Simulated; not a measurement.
## CsCaF3 (Pm-3m):Cs_Ca, thermodynamic levels from a 60-atom cell

Aim: at which Fermi levels does Cs_Ca in CsCaF3 (Pm-3m) change its charge? The model is a cell of 60 host atoms with 1 Ca taken out and 1 Cs put in.

Main program and level: unnamed code; place-levels on PBEsol runs: charge-transition levels and formation energies with image-charge correction and potential alignment at the atomic sites.

## (1) Starting point

The cell holds 60 atoms: 13 Cs, 11 Ca and 36 F. Cell: a = 10.048 Å, b = 12.710 Å, c = 8.987 Å, α = 90.0°, β = 90.0°, γ = 108.4°. It derives from CsCaF3 (space group Pm-3m). Nearest the centre at fractional (0.667, 0.417, 0.250): Cs6 at 0.00 Å, F9 at 2.25 Å, F15 at 2.25 Å, F30 at 2.25 Å, F42 at 2.25 Å, F11 at 2.25 Å, F38 at 2.25 Å, Cs31 at 3.89 Å.

Screening for the image-charge correction: ε∞ = 2.41, ε0 = 9.75, from a response run on this crystal (DFPT, PBEsol) at that run's own cell.

The cell's shortest repeat is 9.0 Å.

## (2) The runs of each charge state

Levels follow from differences of total energies between charge states, each relaxed by itself.

Random displacements of about 0.05 Å break the site symmetry at the start, so that the relaxation can reach a distorted minimum if there is one. Forces are taken at one point at (¼, ¼, ¼). The cell holds 1 electron more than the neutral one, with a uniform background that keeps it neutral on the whole.

The sampling was tested on the host first: at the k-points planned (1x1x1 shifted 0.25 0.25 0.25) its energy lies 0.000 eV an atom from the dense-mesh value, under the bound of 0.02 eV set for this test; that bounds the host's error, not the defect's.

One of the inputs; charge, spin and start change from state to state.

Input file qm1.relax/input.yaml:

```yaml
crystal:
  lattice:
    - [8.98746522, 4.49373261, 0.0]
    - [-8.98746522, 8.98746522, 0.0]
    - [0.0, 0.0, 8.98746522]
  atoms:
    - { symbol: Cs, position: [0.0, 0.0, 0.0] }
    - { symbol: Cs, position: [0.33333333, 0.33333333, 0.0] }
    - { symbol: Cs, position: [0.66666667, 0.16666667, 0.0] }
    - { symbol: Ca, position: [0.0, 0.25, 0.25] }
    - { symbol: Ca, position: [0.33333333, 0.08333333, 0.25] }
    - { symbol: Cs, position: [0.66666667, 0.41666667, 0.25] }
[... 2 atom lines left out ...]
    - { symbol: F, position: [0.83333333, 0.33333333, 0.25] }
[... 1 atom line left out ...]
    - { symbol: F, position: [0.5, 0.25, 0.25] }
[... 3 atom lines left out ...]
    - { symbol: F, position: [0.66666667, 0.41666667, 0.0] }
[... 1 atom line left out ...]
    - { symbol: Cs, position: [0.33333333, 0.33333333, 0.5] }
    - { symbol: Cs, position: [0.66666667, 0.16666667, 0.5] }
[... 2 atom lines left out ...]
    - { symbol: Ca, position: [0.66666667, 0.41666667, 0.75] }
[... 8 atom lines left out ...]
    - { symbol: F, position: [0.66666667, 0.41666667, 0.5] }
    - { symbol: Cs, position: [0.0, 0.5, 0.0] }
[... 1 atom line left out ...]
    - { symbol: Cs, position: [0.66666667, 0.66666667, 0.0] }
    - { symbol: Ca, position: [0.0, 0.75, 0.25] }
    - { symbol: Ca, position: [0.33333333, 0.58333333, 0.25] }
[... 2 atom lines left out ...]
    - { symbol: F, position: [0.5, 0.5, 0.25] }
[... 3 atom lines left out ...]
    - { symbol: F, position: [0.83333333, 0.58333333, 0.25] }
[... 3 atom lines left out ...]
    - { symbol: Cs, position: [0.0, 0.5, 0.5] }
[... 1 atom line left out ...]
    - { symbol: Cs, position: [0.66666667, 0.66666667, 0.5] }
[... 11 atom lines left out ...]
    - { symbol: F, position: [0.66666667, 0.91666667, 0.5] }
  host:
    repeats: [1, 2, 2]
    atoms:
      - { symbol: Cs, position: [0.0, 0.0, 0.0] }
      - { symbol: Cs, position: [0.33333333, 0.66666667, 0.0] }
      # ... 13 more atoms of the perfect host
total_charge: -1
basis:
  ecutwfc: 420
  xc_grid: 2
hamiltonian:
  xc: pbesol
kpoints:
  mp_grid: { grid: [1, 1, 1], shift: [0.25, 0.25, 0.25] }
scf:
  occupations: { method: fixed }
  max_iter: 60
output:
  forces: true
  charged_corrections:
    epsilon: 2.41
    static_epsilon: 9.75
    defect_position: [0.666667, 0.416667, 0.25]
relax:
  f_tol: 0.02
  max_steps: 80
  random_displacement: { amplitude: 0.05, seed: 3870 }
checkpoint:
  write: "../qm1.relax.run"
  compress: false
  write_wavefunctions: true
  write_every: 100000
```

Started as:

```console
dft run input.yaml --threads 4 --pin off --max-ram 7536MiB --backend cpu --events-out ev --progress --plain --runs-dir out
```

Defect states can disperse in a cell of this size, so the energy is taken again at a 2×2×2 shifted mesh, on the relaxed structure.

The run of this state that the levels use, under PBEsol:

Input file qm1.point/input.yaml:

```yaml
crystal:
  checkpoint: "../qm1.relax.run"
  host: checkpoint
total_charge: -1
basis:
  ecutwfc: 420
  xc_grid: 2
hamiltonian:
  xc: pbesol
kpoints:
  mp_grid: { grid: [2, 2, 2], shift: [0.5, 0.5, 0.5] }
scf:
  occupations: { method: fermi_dirac, width: 0.01 }
  max_iter: 60
output:
  forces: true
  eigenvalues: true
  charged_corrections:
    epsilon: 2.41
    static_epsilon: 9.75
    defect_position: [0.666667, 0.416667, 0.25]
  eigenstates: { localisation: true }
  populations: true
  band_densities: [{ bands: [v1, v1] }, { bands: [c1, c1] }]
  write_density: true
  write_potential: true
  volumetric_format: npy
checkpoint:
  read: "../qm1.relax.run"
  write: "../qm1.point.run"
  compress: false
  write_wavefunctions: false
  write_every: 100000
```

Relaxations under PBEsol at one point at (¼, ¼, ¼); times on 4 threads of Arm Neoverse V1, shared host:

```csv
charge,moment (μB),occupations,outcome,steps,largest displacement against the far atoms (Å),time
−1,0,fixed,converged,11,1.18,2.7 min
0,1,fixed,converged,13,0.78,11 min
```

Single points under PBEsol at a 2×2×2 shifted mesh; times on 4 threads of Arm Neoverse V1, shared host:

```csv
charge,moment (μB),occupations,outcome,time
−1,0,fermi-dirac,converged,1.8 min
0,1,fermi-dirac,converged,5.7 min
```

Distances (Å) from Cs6 to the nearest atoms after relaxation with PBEsol:

```csv
charge,moment (μB),1.,2.,3.,4.,5.,6.
−1,0,F 2.59,F 2.60,F 2.60,F 2.65,F 2.68,F 2.71
0,1,F 2.41,F 2.46,F 2.49,F 2.57,F 2.58,F 2.60
```

## (3) Placing the levels, PBEsol

A charged cell interacts with its images and the background, and its potential has another zero than the host's. place-levels removes the first by a point-charge model, screened by the static dielectric constant since the ions have relaxed around the charge, and the second by comparing potentials at atoms far from the defect.

The host is a run of the defect-free crystal in the same cutoffs, grids and k-points, so that basis and sampling errors cancel in part in the differences. Its band edges come from a run of the primitive cell that searches the zone for them. The host is run in a cell of 15 atoms on a matching mesh. Chemical potentials are energies per atom of Ca (fcc) and Cs (bcc), run with the same functional and cutoff.

Input file levels.point.yaml:

```yaml
host:
  run: host.point.run
  levels_from: { run: edges.point.run }
states: [qm1.point.run, q0_M1.point.run]
geometry_from:
  qm1.point.run: qm1.relax.run
  q0_M1.point.run: q0_M1.relax.run
chemical_potentials:
  Ca:
    energy: -1793.730512
    dataset: <sha256 of the dataset>
  Cs:
    energy: -5585.796162
    dataset: <sha256 of the dataset>
epsilon: 2.41
static_epsilon: 9.75
vertical:
  - { from: qm1.point.run, to: qm1.point_neutral.run }
```

Started as:

```console
dft place-levels levels.point.yaml -- --threads 4 --pin off --max-ram 7536MiB
```

Numbers of over 12 decimals in the logs are rounded to 6 here.

Output:

```text
[... repeated set-up lines and file paths are left out, and long positions are rounded to six places ...]
(0/-1) 1.083 eV above the valence edge, 6.013 eV under the conduction edge
formation energy of charge 0: +8.159 eV with the Fermi level at the valence edge
formation energy of charge -1: +9.242 eV with the Fermi level at the valence edge
vertical -1 to 0: no energy, since no alignment is typed
  the change from vertical[0].from (qm1.point.run) to vertical[0].to (qm1.point_neutral.run): by its potential at epsilon 2.41 it stands at 0.678 0.395 0.271, with an rms radius of about 3.4 Å (2.0 2.1 1.9 Å across the planes of the cell's vectors); [...]
  edges by pbesol of host.levels_from (edges.point.run), its mesh sampled to repeats of 26.96 Å (the valence edge +0.030 eV and the conduction edge -0.477 eV from those of the host's own run), gap 7.096 eV; the host is sampled to repeats of 26.96 Å
  the defect's cells are sampled to repeats of 26.96 Å, like sampling
  charge 0: +0.000 eV for its dipole among its images, +0.000 omitted
  charge -1: -121258.6477 eV with its correction of +0.040 eV, at epsilon 9.75, aligned at sites: +0.1593 eV, mean over 45 atomic sites at or beyond 4.49 Å from the defect at [0.6667, 0.4167, 0.2500], with +0.000000 for the charge's moments and without [...]
  of states[1] (q0_M1.point.run): its alignment with the host at atomic sites is doubtful: the mean over the far sites moves by +0.1042 eV from their farther parts to their nearer, more than 0.05 eV. [...]
  of states[0] (qm1.point.run): it parts from the run at its places by a charge that spreads by about 1.9 Å along one vector (1.6 Å or more is wide), by its potential at epsilon 2.41, taken for that of held ions (one typed too small widens it), where the cell [...]
  of vertical[0].from (qm1.point.run): it parts from the run at its places by a charge that spreads by about 1.9 Å along one vector (1.6 Å or more is wide), by its potential at epsilon 2.41, taken for that of held ions (one typed too small widens it), where [...]
  vertical[0].to (qm1.point_neutral.run): levels filled in part (TS 0.006 eV): its energy is of no whole electron's
```

The job ended after 0.23 s (4 threads of Arm Neoverse V1, shared host).

Levels between the charges placed, in eV above the valence top:

```csv
,gap (eV),(0/−1)
PBEsol,7.10,1.08
```

Corrections by state:

```csv
charge,moment (μB),image terms and alignment (eV),band filling (eV),ε used,"over the lowest of its charge, as the program ranks them, band filling apart (eV)"
0,1.0,0.000,-,-,0.000
−1,0.0,0.040,-,9.75,0.000
```

The charged structures listed were also run neutral, and place-levels reads from each pair, by the potential or the spins, how wide the charge is by which they differ; that can be the carrier of either run.

```csv
charge,rms radius (Å),spread where it is widest against the cell (Å),wide from (Å),reading
−1,3.4,1.86,1.56,wide
```

The neutral runs of these pairs need not share the spin of the lowest neutral state, and very wide values only mean spread over the cell.

From the program's caveats on the states, each cut to its opening words:

- charge 0 (1 μB): its alignment with the host at atomic sites is doubtful: the mean over the far sites moves by +0.1042 eV from their farther parts to their nearer, more than [...]
- charge −1: it parts from the run at its places by a charge that spreads by about 1.9 Å along one vector (1.6 Å or more is wide), by its potential at epsilon 2.41, taken [...]
- charge −1: its alignment with the host at atomic sites is doubtful: the mean over the far sites moves by +0.1661 eV from their farther parts to their nearer, more than [...]

Chemical potentials of the elements' reference phases, run alike. Formation energies (elemental references), with the Fermi level at the valence top and at the conduction bottom (gap 7.10 eV):

```csv
charge,at valence top (eV),at conduction bottom (eV),correction included (eV)
0,8.16,8.16,0.00
−1,9.24,2.15,0.04
```

```csv
Fermi level (eV),lowest formation energy (eV)
0.00,8.16
0.64,8.16
1.29,7.95
1.93,7.31
2.58,6.66
3.22,6.02
3.87,5.37
4.52,4.72
5.16,4.08
5.81,3.44
6.45,2.79
7.10,2.15
```

## (4) The same at the relaxations' own k-points

The relaxations' own energies give the levels at their sampling, for comparison.

Input file levels.relax_mesh.yaml:

```yaml
host:
  run: host.relax.run
  levels_from: { run: edges.relax.run }
states: [qm1.relax.run, q0_M1.relax.run]
chemical_potentials:
  Ca:
    energy: -1793.730512
    dataset: <sha256 of the dataset>
  Cs:
    energy: -5585.796162
    dataset: <sha256 of the dataset>
```

Started as:

```console
dft place-levels levels.relax_mesh.yaml -- --threads 4 --pin off --max-ram 7536MiB
```

Output:

```text
(0/-1) 1.074 eV above the valence edge, 6.022 eV under the conduction edge
formation energy of charge 0: +8.170 eV with the Fermi level at the valence edge
formation energy of charge -1: +9.243 eV with the Fermi level at the valence edge
  edges by pbesol of host.levels_from (edges.relax.run), its mesh sampled to repeats of 26.96 Å (the valence edge +0.031 eV and the conduction edge -0.659 eV from those of the host's own run), gap 7.096 eV; the host is sampled to repeats of 13.48 Å
[... the lines on each state left out ...]
```

It took 0.11 s on 4 threads.

Levels between neighbouring charges, in eV above the valence top:

```csv
,gap (eV),(0/−1)
"one point at (¼, ¼, ¼)",7.10,1.07
a 2×2×2 shifted mesh,7.10,1.08
```

Going from one point at (¼, ¼, ¼) to a 2×2×2 shifted mesh moves the levels that carry no band-filling term by up to 0.01 eV and formation energies against the elements by up to 0.01 eV.

## (5) Summary of results

- gap of the host: 7.10 eV (PBEsol)
- level (0/minus 1): 1.08 eV above the valence top
- lowest of the charges placed, just above the valence top (0.02 eV): 0
- lowest of the charges placed, just below the conduction bottom (0.02 eV): −1
- lowest formation energy at mid-gap of the charges run, elemental references: 5.69 eV

What this shows: Of the charges placed (−1 and 0), the lowest changes at 1.08 eV (0/−1) above the valence top, in a gap of 7.10 eV. Charges above 0 and below −1 were not placed, so these runs say nothing of levels that involve them. States placed: 0 at 1 μB; −1 at 0 μB. Other spin states or structures, where not listed, weren't placed. Going from one point at (¼, ¼, ¼) to a 2×2×2 shifted mesh moves the levels that carry no band-filling term by up to 0.01 eV and formation energies against the elements by up to 0.01 eV. The program doubts the alignment of potentials for at least one state, a sign that the cell is small. What this leaves open: the images are only 9.0 Å apart; PBEsol makes the gap too small and tends to spread out bound carriers; where a gas molecule sets a chemical potential or the host's formation energy, its binding is uncorrected; spin–orbit coupling, which can matter with heavy atoms, is left out.

[Logs are printed without paths, hosts, clocks, repeated set-up lines and the standing remarks that a program may print on its own settings, such as how far it seeks lower states.]

[Hosts, paths, dates, database ids (printed as entryN), source tags and the programs' standing remarks are cut or masked in the printed files.]

[Where a table of states has a column of steps, it counts the stored structures, which are thinned; the runs took as many ionic steps or more.]

[A defect's name tells the site on which it was built; relaxed atoms can leave that site.]

[For some hosts the program warned that the k-mesh of the response run may be too coarse for force constants and the static dielectric constant; such warnings are not shown here.]
